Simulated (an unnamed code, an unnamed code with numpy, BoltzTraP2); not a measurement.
# BAs: polar coupling, polarons and model mobilities

Aim: how strongly do carriers in BAs couple to the lattice, and what mobility can be expected?

Calculated with the unnamed code; DFT LDA, scalar-relativistic, plane waves, PAW.

**Measured values to reproduce.**

“Optical properties of cubic boron arsenide” (2019, arxiv:1911.04914) reports for BAs, zinc blende, by spectroscopic ellipsometry (CVT-grown opaque bulk crystals, 300 K): band gap (direct gap from square of absorption coefficient, average of two …) about 4.12 eV [Extrapolated from square of absorption coefficient from ellipsometry; average of two …].

Report form: the programs' logs are mostly left out.

## 1. Set-up

The structure is cubic, space group F-43m (No. 216). Conventional cell: a = 4.777 Å, b = 4.777 Å, c = 4.777 Å, α = 90.00°, β = 90.00°, γ = 90.00°. Nearest to B lie 4 As at 2.07 Å. As has 4 B at 2.07 Å nearest. Farther neighbours are not listed.

## 2. The cell as tabulated

The cell keeps its given size, so that the results do not carry the functional's error in volume. Symmetry or small forces leave the ions in place.

Contents of input.yaml:

```yaml
crystal:
  lattice:
    - [0.0, 2.3885, 2.3885]
    - [2.3885, 0.0, 2.3885]
    - [2.3885, 2.3885, 0.0]
  atoms:
    - { symbol: B, position: [0.0, 0.0, 0.0] }
    - { symbol: As, position: [0.75, 0.75, 0.75] }
kpoints:
  mp_grid: { grid: [10, 10, 10] }
hamiltonian:
  xc: lda
scf:
  occupations: { method: gaussian, width: 0.02 }
output:
  forces: true
  stress: true
  eigenvalues: true
  populations: true
```

Run with:

```bash
dft run input.yaml --threads 4 --pin off --max-ram 9216MiB --backend cpu --events-out ev --progress --plain --runs-dir out
```

Wall time 0.55 s (4 threads of Intel Xeon Platinum 8488C (Sapphire Rapids), shared host); peak memory 0.37 GiB.

Numbers from this step:

* free energy: -4923.5192 eV
* pressure: -3.928 GPa
* energy per atom: -2461.7596 eV
* volume per atom: 13.63 Å³
* VBM k: 0, 0, 0
* CBM k: 0, 0.4, 0.4
* gap on the ground-state mesh: 1.129 eV
* direct gap on the ground-state mesh: 3.253 eV

At this level the gap is 1.13 eV on the k-mesh of the self-consistent run, which can miss the band edges.

## 3. Effective masses

The curvature is taken from levels at small steps around each extremum, in 13 directions and at two step lengths.

input.yaml, the sections that differ from step 2:

```yaml
scf:
  occupations: { method: gaussian, width: 0.01 }
  n_extra_bands: 8
output:
  eigenvalues: true
  eigenstates:
    kpoints:
      - [0.0, 0.400286844, 0.400286844]
      - [0.0, 0.403327977, 0.403327977]
      - [0.003041133, 0.400286844, 0.403327977]
      - [0.003041133, 0.403327977, 0.400286844]
      - [0.002150406, 0.40243725, 0.404587655]
      - [-0.002150406, 0.40243725, 0.400286844]
      - [0.002150406, 0.404587655, 0.40243725]
      - [-0.002150406, 0.400286844, 0.40243725]
      [... 98 more points cut here ...]
checkpoint:
  read: start.run
  write: ck
  compress: false
  write_wavefunctions: false
  write_every: 100000
# crystal, kpoints, hamiltonian: as in step 2
```

Run time: 0.89 s. Hardware: 4 threads; peak memory 0.35 GiB.

Numbers from this step:

```yaml
gap: 1.129 eV
least_direct_gap_at_the_extrema: 3.253 eV
```

Principal masses from central differences at 0.008 and 0.03 1/Å; none where several bands meet, where no mass tensor could be fitted or where the gap at the point is too small for a parabola. Band extrema:

| band | point | k1 | k2 | k3 | valleys in the zone | degeneracy | E - E_VBM (eV) | direct gap there (eV) | m1 (m_e) | m2 (m_e) | m3 (m_e) | DOS mass of one valley (m_e) | conductivity mass (m_e) | non-parabolicity (1/eV) |
| --- | --- | --- | --- | --- | --- | --- | --- | --- | --- | --- | --- | --- | --- | --- |
| conduction | Γ-X 0.80 | 0 | 0.4003 | 0.4003 | 6 | 1 | 1.129 | 4.974 | 0.214 | 0.214 | 1.11 | 0.371 | 0.293 | - |
| valence | Γ | 0 | 0 | 0 | 1 | 3 | 0 | 3.253 | - | - | - | - | - | - |

The refined gap is 1.129 eV, within a few meV of the value on the ground-state mesh. The valence top is threefold here, which spin–orbit coupling would split.

## 4. Deformation potentials

Levels of different cells share no zero. Differences between bands need none; single edges are taken against the potential at the nuclei and a deep semicore band.

This step: DFT LDA, scalar-relativistic, plane waves, PAW (unnamed code with numpy post-processing).

Numbers from this step:

```
bulk modulus                            : 131 GPa
conduction volume potential             : -0.461 eV, from the deepest semicore band
valence volume potential                : -1.328 eV, from the deepest semicore band
C11                                     : 269.7 GPa
C12                                     : 61.4 GPa
C44                                     : 147.6 GPa
shear deformation potential b           : -3.225 eV (Bir-Pikus, valence band at Γ)
shear deformation potential d           : -4.333 eV (Bir-Pikus, valence band at Γ)
Ξu of the Δ valleys                     : 12.98 eV, Herring-Vogt Xi_u of that conduction valley
effective acoustic potentials           : 8.23, 6.93 eV, electrons and holes, as the scattering model takes them: the volume part, with a shear part where a uniaxial potential or b and d were obtained; below cubic symmetry the r.m.s. over the strain directions that were run, each counted once
volume deformation potential of the gap : 0.866 eV, dE_gap/dlnV
pressure coefficient of the gap         : -6.6 meV/GPa
```

Central differences at +-0.005; hydro per unit volume strain; trig: xy = yz = xz; mean over a degenerate set; potential at the nuclei: smooth potential under a Gaussian of 0.2 Å, mean over atoms; neither reference gives absolute potentials. Deformation, by row:

| strain | band | point | kx (Å⁻¹) | ky (Å⁻¹) | kz (Å⁻¹) | dE/d(strain), from the electrostatic potential at the nuclei (eV) | the same from the deepest semicore band (eV) | lowest branch less the mean (eV) | highest branch less the mean (eV) |
| --- | --- | --- | --- | --- | --- | --- | --- | --- | --- |
| hydro | conduction | Γ-X 0.80 | 1.053 | 0 | 0 | 1.558 | -0.461 | - | - |
| hydro | valence | Γ | 0 | 0 | 0 | 0.691 | -1.328 | 0 | 0 |
| zz | conduction | Γ-X 0.80 | 1.053 | 0 | 0 | -2.772 | -4.779 | - | - |
| zz | conduction | Γ-X 0.80 | 0 | 0 | 1.053 | 10.21 | 8.204 | - | - |
| zz | valence | Γ | 0 | 0 | 0 | 0.689 | -1.318 | -6.45 | 3.225 |
| trig | conduction | Γ-X 0.80 | 1.053 | 0 | 0 | 0.053 | 0.048 | - | - |
| trig | valence | Γ | 0 | 0 | 0 | 0.007 | 0.002 | -15.01 | 7.505 |

One per cent more volume, by uniform scaling, moves the gap of 1.13 eV by +9 meV.

## 5. Linear response at Γ

Polar scattering is set by the two dielectric constants and the longitudinal optical modes, which linear response at the zone centre gives.

This step: DFT LDA, scalar-relativistic, plane waves, PAW (unnamed code).

input.yaml, the sections that differ from step 3:

```yaml
scf:
  occupations: { method: fixed }
output:
  eigenvalues: true
phonons:
  method: dfpt
  dielectric: true
  rigid_motions: translations
# crystal, kpoints, hamiltonian: as in step 3
# checkpoint: removed
```

Elapsed: 10 s, on 4 threads; peak memory 0.59 GiB; 36 s of CPU time.

Numbers from this step:

| Item | Value |
| --- | --- |
| Γ frequencies | 0, 0, 0, 680.2, 680.2, 680.2 cm⁻¹ (negative: imaginary), no LO-TO term |
| point group | -43m |

ε∞:

```
9.77 0.00 0.00
0.00 9.77 0.00
0.00 0.00 9.77
```

ε₀ (ions relaxed, fixed cell):

```
9.86 0.00 0.00
0.00 9.86 0.00
0.00 0.00 9.86
```

Born charge (rows field, columns displacement) (e), principal values of the symmetric part by kind of site:

| atom | atoms with these values | low | middle | high | mean |
| --- | --- | --- | --- | --- | --- |
| B1 | 1 | -0.4582 | -0.4582 | -0.4582 | -0.4582 |
| As2 | 1 | 0.4582 | 0.4582 | 0.4582 | 0.4582 |

In full for B1:

```
-0.4582  0.0000  0.0000
 0.0000 -0.4582  0.0000
 0.0000  0.0000 -0.4582
```

Transverse modes. Lines of the infrared spectrum (strongest = 100):

| position (cm⁻¹) | label | IR intensity ((D/A)^2/amu), degenerate modes summed, relative |
| --- | --- | --- |
| 680 | T2 | 100 |

No LO-TO term; unit eigenvectors of the mass-weighted matrix. Modes at Γ, with each element's share of the kinetic energy:

| mode | frequency (cm⁻¹) | symmetry | B % | As % |
| --- | --- | --- | --- | --- |
| 1 | 0.0 | T2 | 13 | 87 |
| 2 | 0.0 | T2 | 13 | 87 |
| 3 | 0.0 | T2 | 13 | 87 |
| 4 | 680.2 | T2 | 87 | 13 |
| 5 | 680.2 | T2 | 87 | 13 |
| 6 | 680.2 | T2 | 87 | 13 |

Displacements in mode 4 (680.2 cm⁻¹), the largest set to 1:
```
B1   0.00  1.00  0.00
As2  0.00 -0.14  0.00
```

The ions add only 0.09 to the dielectric constant, as the Born charges are small.

## 6. Polaron and mobility models

The masses and dielectric data now enter closed formulas: Feynman's polaron for polar coupling, and, with the potentials and the stiffness, relaxation times for acoustic, polar and impurity scattering.

This step: DFT LDA, scalar-relativistic, plane waves, PAW (unnamed code with numpy post-processing).

Numbers from this step:

- electron hydrogenic level: 41 meV, effective-mass donor or acceptor, conductivity mass and static constant
- electron bohr radius: 17.8 Å
- hole hydrogenic level: 39 meV, effective-mass donor or acceptor, conductivity mass and static constant
- hole bohr radius: 18.7 Å
- Fröhlich estimate of the gap shift: -1.2 meV, zero-point, weak-coupling estimate
- Wannier exciton binding: 20.3, 20 meV, with eps_inf and with eps_static

Parabolic valleys; elastic rates added, polar scattering with in-scattering (Rode's ladder). Electrons at 300 K, model:

| n = N_ionised (cm^-3) | mobility (cm²/Vs) | \|S\| (uV/K) | conductivity (S/cm) | power factor (uW/cm K²) |
| --- | --- | --- | --- | --- |
| 1.00e15 | 3650 | 1075 | 0.584 | 0.674 |
| 1.00e16 | 3000 | 893 | 4.8 | 3.83 |
| 1.00e17 | 1790 | 727 | 28.7 | 15.2 |
| 1.00e18 | 740 | 565 | 119 | 37.8 |
| 1.00e19 | 340 | 363 | 545 | 71.7 |
| 1.00e20 | 251 | 149 | 4030 | 89.5 |

Parabolic valleys; elastic rates added, polar scattering with in-scattering (Rode's ladder). Holes at 300 K, model:

| n = N_ionised (cm^-3) | mobility (cm²/Vs) | \|S\| (uV/K) | conductivity (S/cm) | power factor (uW/cm K²) |
| --- | --- | --- | --- | --- |
| 1.00e15 | 4710 | 1024 | 0.755 | 0.792 |
| 1.00e16 | 3780 | 844 | 6.05 | 4.31 |
| 1.00e17 | 2140 | 680 | 34.3 | 15.8 |
| 1.00e18 | 830 | 518 | 133 | 35.7 |
| 1.00e19 | 350 | 320 | 562 | 57.3 |
| 1.00e20 | 195 | 124 | 3120 | 48.3 |

Isotropic Froehlich model, one effective LO mode; binding, v, w, mass and radius near 0 K, while the mobility takes v and w at 300 K. Polarons, by row:

| carrier | Froehlich alpha | alpha hw (meV) | Feynman binding energy (meV) | v | w | model mass v²/w² (band masses) | radius (Å) | Hellwarth mobility at 300 K (cm²/Vs) |
| --- | --- | --- | --- | --- | --- | --- | --- | --- |
| electron | 0.00695 | 0.589 | 0.591 | 2.95 | 2.95 | 1 | 341 | 32600 |
| hole | 0.00721 | 0.61 | 0.613 | 2.95 | 2.95 | 1 | 323 | 33100 |

300 K, model. Mobility against carriers; values in cm²/Vs:

| carriers (cm^-3) | electron, mobility | hole, mobility |
| --- | --- | --- |
| 1.0e15 | 3650 | 4710 |
| 1.0e16 | 3000 | 3780 |
| 1.0e17 | 1790 | 2140 |
| 1.0e18 | 740 | 830 |
| 1.0e19 | 340 | 350 |
| 1.0e20 | 251 | 195 |

Models at n = N_ionised = 1e16 cm^-3; no intervalley or optical deformation scattering. The electron mobility by temperature; values in cm²/Vs:

| temperature (K) | Hellwarth polaron | acoustic | polar optical | impurity | total |
| --- | --- | --- | --- | --- | --- |
| 100 | 8.9e6 | 21600 | 7.1e7 | 12600 | 6050 |
| 150 | 4.9e5 | 11700 | 2.8e6 | 20100 | 5420 |
| 200 | 1.2e5 | 7620 | 5.3e5 | 28200 | 4490 |
| 300 | 32600 | 4150 | 91200 | 46200 | 3000 |
| 400 | 17400 | 2690 | 35200 | 66000 | 2110 |
| 500 | 12000 | 1930 | 19400 | 87400 | 1570 |
| 700 | 7790 | 1160 | 9840 | 1.3e5 | 983 |

Models at n = N_ionised = 1e16 cm^-3; no intervalley or optical deformation scattering. Table of hole mobility by temperature; values in cm²/Vs:

| temperature (K) | Hellwarth polaron | acoustic | polar optical | impurity | total |
| --- | --- | --- | --- | --- | --- |
| 100 | 9.0e6 | 28600 | 7.2e7 | 13600 | 7090 |
| 150 | 4.9e5 | 15600 | 2.8e6 | 21600 | 6590 |
| 200 | 1.2e5 | 10100 | 5.4e5 | 30400 | 5560 |
| 300 | 33100 | 5510 | 92300 | 49800 | 3780 |
| 400 | 17600 | 3580 | 35700 | 71300 | 2670 |
| 500 | 12200 | 2560 | 19700 | 94400 | 1990 |
| 700 | 7910 | 1550 | 9960 | 1.4e5 | 1250 |

Formulas: α = (e²/4πε₀ħ)(1/ε∞ − 1/ε₀)√(m/2ħω) with the density-of-states mass of one valley; Feynman's variational v and w at temperature (Ōsaka), with Hellwarth's mobility on the conductivity mass; acoustic rate ∝ D² kT g(E)/C; Brooks–Herring impurities; elastic rates added at each energy, and the polar term solved with its in-scattering on Rode's ladder of energies E ± ħω; hydrogenic level 13.6 eV · m/ε₀² on the conductivity mass. The relaxation-time rows were computed again from the same inputs, since a first pass had left out the in-scattering and read low.

The models took:

| Property | Result |
| --- | --- |
| masses from | DFT LDA, scalar-relativistic, plane waves, PAW  |
| coupling from | DFT LDA, scalar-relativistic, plane waves, PAW  |
| ε∞ | 9.773  |
| ε static | 9.86  |
| LO energy | 84.71 meV, effective (Hellwarth-Biaggio B) |
| longitudinal modulus | 304.5 GPa |
| potential reference | deepest semicore band  |
| electron DOS mass | 0.371 m_e, one valley and band |
| electron conductivity mass | 0.293 m_e |
| electron valleys or bands | 6  |
| electron deformation potential | 8.23 eV (0.5 at least) |
| hole DOS mass | 0.399 m_e, one valley and band |
| hole conductivity mass | 0.279 m_e |
| hole valleys or bands | 3  |
| hole deformation potential | 6.93 eV (0.5 at least) |

## 7. What came out

```
electron polaron                           : α = 0.00695, binding 0.591 meV, Hellwarth mobility (polar modes) 32600 cm²/Vs at 300 K
hole polaron                               : α = 0.00721, binding 0.613 meV, Hellwarth mobility (polar modes) 33100 cm²/Vs at 300 K
electron mobility, model, 300 K, 1e17 cm⁻³ : 1790 cm²/Vs
hole mobility, model, 300 K, 1e17 cm⁻³     : 2140 cm²/Vs
electron hydrogenic level                  : 41 meV, effective-mass donor or acceptor, conductivity mass and static constant
electron bohr radius                       : 17.8 Å
hole hydrogenic level                      : 39 meV, effective-mass donor or acceptor, conductivity mass and static constant
hole bohr radius                           : 18.7 Å
Fröhlich estimate of the gap shift         : -1.2 meV, zero-point, weak-coupling estimate
Wannier exciton binding                    : 20.3, 20 meV, with eps_inf and with eps_static
```

What this shows: The relaxation-time mobilities include in-scattering, computed again from the inputs after a first pass without it. Both carriers couple weakly to the polar modes (α under 1), and a band picture holds. Two models stand side by side: the polaron model dresses the carrier and counts polar modes alone, while the relaxation-time model keeps the bare mass and adds acoustic and impurity scattering, so their mobilities need not agree. Hellwarth's formula also reads low where kT is well under the phonon energy, by about 3kT/2ħω. For electrons at 300 K and 1e16 cm⁻³ the acoustic scattering limits the model's mobility. For holes at 300 K and 1e16 cm⁻³ the acoustic scattering limits the model's mobility. These are closed-form models on parabolic, isotropic bands, good for trends. They leave out intervalley, optical deformation and piezoelectric scattering, so where polar coupling is weak the mobilities can be several times too high, for holes up to ten times. Semilocal functionals usually give gaps that are too small, and light masses that are too light along with them. Spin–orbit coupling is left out, which can shift and split bands of the heavier elements. The cell is held at the given size, where this functional leaves a pressure of -3.9 GPa; gaps, masses and elastic constants belong to that cell.

Calculation against experiment:

| quantity | measured | LDA |
| --- | --- | --- |
| band gap (direct gap) (eV) | 4.12 | 3.25 (-0.87 eV) |

Measured values from arxiv:1911.04914 (2019).

Verdict: The band gap is off by -0.87 eV: a clear miss. Local and semilocal functionals usually give gaps below the measured ones. An optical gap can lie under the band gap by the exciton's binding. Zero-point and thermal motion shift the measured gap.

[Launcher and loader lines and one remark on files are left out of these logs.]

[Logs are printed without paths, hosts, clocks, repeated set-up lines and the standing remarks that a program may print on its own settings, such as how far it seeks lower states.]

[Hosts, paths, dates, database ids (printed as entryN), source tags and the programs' standing remarks are cut or masked in the printed files.]
